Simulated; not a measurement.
# Charge state +1 of S_O in Al2O3 (R-3c), part 2 of 2

Aim: the structure, spin and electronic states of S_O in Al2O3 (R-3c) with charge +1. The model is a cell of 80 host atoms with 1 O taken out and 1 S put in.

Plane-wave PAW DFT, PBEsol; relaxation and single points of a defect supercell at fixed charge in a uniform background.

So far: The structure; Geometry, PBEsol.

## Step 3: Levels and charges at this geometry

Level of this step: plane-wave PAW DFT, PBEsol; single point of a charged defect supercell on the structure relaxed with PBEsol; PAW set soft_1.

Defect states can disperse in a cell of this size, so the energy is taken again at a 2×2×2 shifted mesh, on the relaxed structure. This run also reports how far each state near the gap is spread, and the spin density at the nuclei.

The sampling is now a 2×2×2 shifted mesh.

File qp1_M1.point/input.yaml:

```yaml
crystal:
  checkpoint: "../qp1_M1.relax.run"
  host: checkpoint
total_charge: 1
basis:
  ecutwfc: 420
  xc_grid: 2
hamiltonian:
  xc: pbesol
  pseudopotentials: { kind: paw, paw: { folder: soft_1 }, xc_functional: pbe }
kpoints:
  mp_grid: { grid: [2, 2, 2], shift: [0.5, 0.5, 0.5] }
magnetization:
  spin_polarized: true
  initial_magnetization: 1
  spin_locking: { lock_magnetization: hard }
scf:
  occupations: { method: fermi_dirac, width: 0.01 }
  max_iter: 80
output:
  forces: true
  eigenvalues: true
  charged_corrections:
    epsilon: [3.29, 3.29, 3.26]
    static_epsilon: [9.66, 9.66, 11.75]
    defect_position: [0.625, 0.277916, 0.472084]
  eigenstates: { localisation: true }
  populations: true
  efg: {}
checkpoint:
  read: "../qp1_M1.relax.run"
  write: "../qp1_M1.point.run"
  compress: false
  write_wavefunctions: false
  write_every: 100000
```

On the command line:

```bash
> dft run input.yaml --threads 4 --pin off --max-ram 7536MiB --backend cpu --events-out ev --progress --plain --runs-dir out
```

Numbers of over 12 decimals in the logs are rounded to 6 here.

Log:

```text
[...]
crystal.checkpoint: the structure is that of <dir>, a `relax` run, at its step 6: its result, under pbesol at a charge of 1 e; 80 atoms read, 0 with a starting moment; crystal.structure_sha256 for this input is
[...]
Crystal: 80 atoms, lattice volume = 684.717 Å³
Basis set: ecut = 420 eV, 13355 PW (Γ), exchange–correlation on 144×144×144 points (8 copies of the dense FFT grid, shifted against one another)
Bands: 272, of which v1, the nominal top of the filled ones, is band 192 counted from 1 (191 counted from 0)
Symmetry: 1 space group operations
[...]
k-points: 4 of 8 (time reversal used)
[...]
Stability of the state it starts from, as read at its close in the collinear treatment: not read negative (Ritz values of 1 − χ₀K, real part plus size of imaginary part, from 0.96 to 1.2, by its mixing steps under no symmetry); [...]
Starting moments: Σ|m| = 1 μB on 80 of 80 sites; this step starts from the density that it was given
[...]
iter 1 solved again at ethr=3.53e-7 eV; its pass at ethr=3.10e-3 eV (dr2=1.35e-3 eV) is discarded
[...]
SCF iter   7: F=-44159.952319 eV  HF=-44159.952319 eV  |F-HF|=2.29e-9  |Δ(HF+E_count)|=   1.99e-9  Δρ=7.59e-7 (↑6.03e-7 ↓7.59e-7)  dr2=9.57e-9  dr2_m=4.08e-10  M=1.000 μB ∫|m|=1.073 μB  ethr=2.32e-11  ⟨swp⟩=4.1  Hψ=4990  notcnv=0
SCF 1 converged in 7 iterations: F = -44159.952319 eV  dr2 = 9.57e-9
[...]
SCF converged after 7 iterations
[...]
Magnetization: 1.0000 μB (192.0000 up, 191.0000 down)
Absolute magnetization: 1.0727 μB (∫|ρ↑−ρ↓|, with the PAW one-centre terms)
[...]
Per-site moments (μB) at R_I (Å): [(3.7965635144204896e-5, 0.756042), (-0.00104496, 0.733707), (1.0007204328636497e-5, 0.766106), [... 77 left out ...]
Free energy (F): -44159.952319 eV
[...]
Internal energy: -44159.952319 eV  (E = F + TS)
E sigma→0 (E₀):  -44159.952319 eV
Fermi energy:    8.545538 (↑ 11.138250, ↓ 8.545538) eV
[...]
--- Forces (eV/Å), atoms counted from 1 ---
  atom   1  Al    -0.00563455     0.00069567    -0.00372509
  atom   2  Al    -0.02275366    -0.01082506     0.01823222
  [... 13 atoms left out ...]
  atom  16  O      0.00939955    -0.00081064    -0.00571537
  [... 1 atom left out ...]
  atom  18  O      0.00228912     0.02326113     0.01001084
  [... 22 atoms left out ...]
  atom  41  Al     0.02922593     0.01655014    -0.01706363
  [... 3 atoms left out ...]
  atom  45  O     -0.00608653    -0.00025201    -0.00092601
  [... 3 atoms left out ...]
  atom  49  S     -0.01301537     0.01465910    -0.00021431
  [... 3 atoms left out ...]
  atom  53  Al     0.00913075    -0.01878988     0.01936107
  atom  54  Al     0.00764276    -0.01336179    -0.01506759
  [... 2 atoms left out ...]
  atom  57  O     -0.00206257     0.00786259     0.00183836
  [... 22 atoms left out ...]
  atom  80  O     -0.00436635    -0.00747841     0.00302448
  max |Σ_I F_I| component: 1.66e-6 eV/Å
--- PAW observables at the nuclei: V_zz in 10²¹ V/m², potentials from the cell's mean, atoms counted from 1 ---
  [... 2 lines on atoms farther from the defect left out ...]
  atom   2  Al V_zz =    -2.493383   η = 0.5895   by run symmetry: allowed
            electrostatic potential = -1232.224856 V   contact ρ = 10082.644849 e/Å³   contact ρ_s (e/Å³): all electrons -0.066721, valence -0.067609
  [... 26 lines on atoms farther from the defect left out ...]
  atom  16  O  V_zz =    +3.051278   η = 0.9790   by run symmetry: allowed
[...]
atom  18  O  V_zz =    -3.791510   η = 0.5037   by run symmetry: allowed
[...]
atom  41  Al V_zz =    -2.482063   η = 0.5847   by run symmetry: allowed
[...]
atom  45  O  V_zz =    -3.281066   η = 0.7996   by run symmetry: allowed
[...]
atom  49  S  V_zz =   +21.059843   η = 0.0677   by run symmetry: allowed
[...]
atom  53  Al V_zz =    -1.666247   η = 0.8674   by run symmetry: allowed
[...]
atom  54  Al V_zz =    -1.648115   η = 0.8787   by run symmetry: allowed
[...]
atom  57  O  V_zz =    -3.295585   η = 0.8026   by run symmetry: allowed
[...]
atom  80  O  V_zz =    +3.064540   η = 0.9698   by run symmetry: allowed
[...]
F Makov-Payne    = n/a  (the rows are of the electrons' constant alone; dft place-levels tells what screens the charge)
[...]
--- Band table (eV; the first three rows and the last of 8) ---
[...]
[... further k-points left out ...]
--- Löwdin populations: 80 sites ---
  site symbol       q [e]    m [muB]
     0     Al      1.7307    -0.0007
     1     Al      1.8662    -0.0064
  [... 13 atoms left out ...]
    15      O      6.7709     0.0022
  [... 1 atom left out ...]
    17      O      6.7646     0.0170
  [... 22 atoms left out ...]
    40     Al      1.8664    -0.0063
  [... 3 atoms left out ...]
    44      O      6.7374     0.0849
  [... 3 atoms left out ...]
    48      S      5.8894     0.5809
  [... 3 atoms left out ...]
    52     Al      1.8135     0.0064
    53     Al      1.8132     0.0067
  [... 2 atoms left out ...]
    56      O      6.7368     0.0865
  [... 22 atoms left out ...]
    79      O      6.7711     0.0018
  spilling = 0.007953 (of n_electrons = 383.000000)
```

Wall time 2.5 min (4 threads of Arm Neoverse V1, shared host); peak memory 3.9 GiB.

The column dr2 measures how far the density is from self-consistency, as an energy; F and HF (Harris–Foulkes) agree once it is small.

Under PBEsol at a 2×2×2 shifted mesh the largest force component on this structure is 0.03 eV/Å.

From eigenstates.tsv, first k-point; energies on the run's zero. The participation number counts the atoms that a state is spread over, of 80; bands count from 0.

| spin | band | energy (eV) | occupation | participation | largest share on | share |
| --- | --- | --- | --- | --- | --- | --- |
| down | 185 | 7.421 | 1.00 | 31.5 | O75 | 0.07 |
| down | 186 | 7.457 | 1.00 | 42.6 | O58 | 0.05 |
| down | 187 | 7.540 | 1.00 | 39.6 | O10 | 0.05 |
| down | 188 | 7.573 | 1.00 | 47.7 | O9 | 0.03 |
| down | 189 | 7.897 | 1.00 | 13.1 | S49 | 0.22 |
| down | 190 | 8.272 | 1.00 | 8.5 | S49 | 0.30 |
| down | 191 | 8.838 | 0.00 | 3.9 | S49 | 0.48 |
| down | 192 | 14.107 | 0.00 | 78.7 | O25 | 0.01 |
| down | 193 | 15.537 | 0.00 | 77.6 | O29 | 0.02 |
| down | 194 | 15.770 | 0.00 | 11.8 | S49 | 0.22 |
| down | 195 | 16.028 | 0.00 | 12.7 | S49 | 0.22 |
| up | 186 | 7.442 | 1.00 | 41.7 | O58 | 0.05 |
| up | 187 | 7.528 | 1.00 | 38.4 | O10 | 0.06 |
| up | 188 | 7.553 | 1.00 | 46.5 | O36 | 0.03 |
| up | 189 | 7.804 | 1.00 | 15.6 | S49 | 0.19 |
| up | 190 | 8.139 | 1.00 | 9.2 | S49 | 0.28 |
| up | 191 | 8.167 | 1.00 | 6.0 | S49 | 0.38 |
| up | 192 | 14.096 | 0.00 | 78.8 | O25 | 0.01 |
| up | 193 | 15.519 | 0.00 | 76.2 | S49 | 0.02 |
| up | 194 | 15.641 | 0.00 | 11.3 | S49 | 0.22 |
| up | 195 | 15.941 | 0.00 | 11.9 | S49 | 0.23 |
| up | 196 | 16.306 | 0.00 | 26.8 | S49 | 0.15 |

Under PBEsol at the first k-point of a 2×2×2 shifted mesh, the highest filled state is spin down, spread over 8 of 80 atoms, and the lowest empty one, 0.57 eV above it, is spin down, spread over 4 of 80 atoms.

Löwdin populations of the atoms near the centre, and their excess over far atoms of the same element, which can also hold differences between inequivalent host sites (the log counts sites from 0):

| atom | distance from the centre (Å) | electrons | excess |
| --- | --- | --- | --- |
| S49 | 0.18 | 5.889 | - |
| Al53 | 2.13 | 1.813 | 0.078 |
| Al54 | 2.13 | 1.813 | 0.078 |
| Al2 | 2.20 | 1.866 | 0.131 |
| Al41 | 2.20 | 1.866 | 0.131 |
| O16 | 2.57 | 6.771 | 0.001 |
| O80 | 2.57 | 6.771 | 0.002 |
| O45 | 2.65 | 6.737 | -0.032 |

The largest moments in the atoms' spheres: S49 0.33, O57 0.08, O45 0.08, O47 0.05, O65 0.04, O58 0.01 μB.

Isotropic hyperfine couplings from the contact spin densities (Fermi contact term with core polarisation, no dipolar part), the largest:

| atom | isotope | distance from the centre (Å) | contact spin density (e/Å³) | A (MHz) |
| --- | --- | --- | --- | --- |
| S49 | 33S | 0.18 | 0.398 | 20.2 |
| O57 | 17O | 2.66 | 0.188 | -16.9 |
| O45 | 17O | 2.65 | 0.185 | -16.6 |
| Al2 | 27Al | 2.20 | -0.0667 | -11.5 |
| Al41 | 27Al | 2.20 | -0.0665 | -11.5 |
| O47 | 17O | 2.78 | 0.0629 | -5.7 |
| O65 | 17O | 2.79 | 0.0593 | -5.3 |
| Al54 | 27Al | 2.13 | 0.0281 | 4.8 |
| Al53 | 27Al | 2.13 | 0.0271 | 4.7 |
| Al61 | 27Al | 4.69 | 0.0247 | 4.3 |

## Step 4: Results

```yaml
charge: +1
total_moment: 1.00 μB, locked in the input
energy_gained_in_the_first_finished_relaxation_of_this_state_as_set_up: 6.71 eV, from the randomly displaced start
largest_displacement_from_the_ideal_sites: 0.34 Å
neighbours_of_s49: Al 2.12, Al 2.12, Al 2.27, Al 2.27, O 2.68, O 2.68, O 2.71, O 2.71, O 2.73, O 2.73, O 2.73, O 2.73 Å
correction_by_place_levels_image_charge_and_alignment_pbesol: 0.37 eV
move_of_s49_off_its_site: 0.18 Å
highest_filled_state_at_the_first_k_point: spin down, spread over 8 of 80 atoms
lowest_empty_state_at_the_first_k_point: 0.57 eV above it, spin down, spread over 4 of 80 atoms
largest_moment_in_an_atom_s_sphere: 0.33 μB on S49
largest_contact_hyperfine_coupling: 20 MHz (33S, S49)
```

**Reading.** At charge +1 the cell relaxes by 6.71 eV from its start (a figure that depends in part on that start) in its first finished relaxation; after the last one (PBEsol) atoms stand up to 0.34 Å from the ideal sites; at the first k-point the highest filled state is spread over 8 of 80 atoms and the lowest empty one lies 0.57 eV above it. place-levels (PBEsol) holds charge +1 at 1 μB, and puts (+1/0) at 0.91 eV above the valence top, with a gap of 6.04 eV. The energy fell by 6.714 eV from the randomly displaced start; against the sites as typed, Al2 ends farthest off, by 0.34 Å, once the mean shift is taken out. Against a neutral run at the same places, place-levels reads the difference in charge as narrow (1.01 Å where it is widest against the cell, wide from 1.36 Å); the carrier so read can be that of either run. Keep in mind: PBEsol makes the gap too small and tends to spread out bound carriers.

[Logs are printed without paths, hosts, clocks, repeated set-up lines and the standing remarks that a program may print on its own settings, such as how far it seeks lower states.]

[Hosts, paths, dates, database ids (printed as entryN), source tags and the programs' standing remarks are cut or masked in the printed files.]

[A defect's name tells the site on which it was built; relaxed atoms can leave that site.]

[For some hosts the program warned that the k-mesh of the response run may be too coarse for force constants and the static dielectric constant; such warnings are not shown here.]
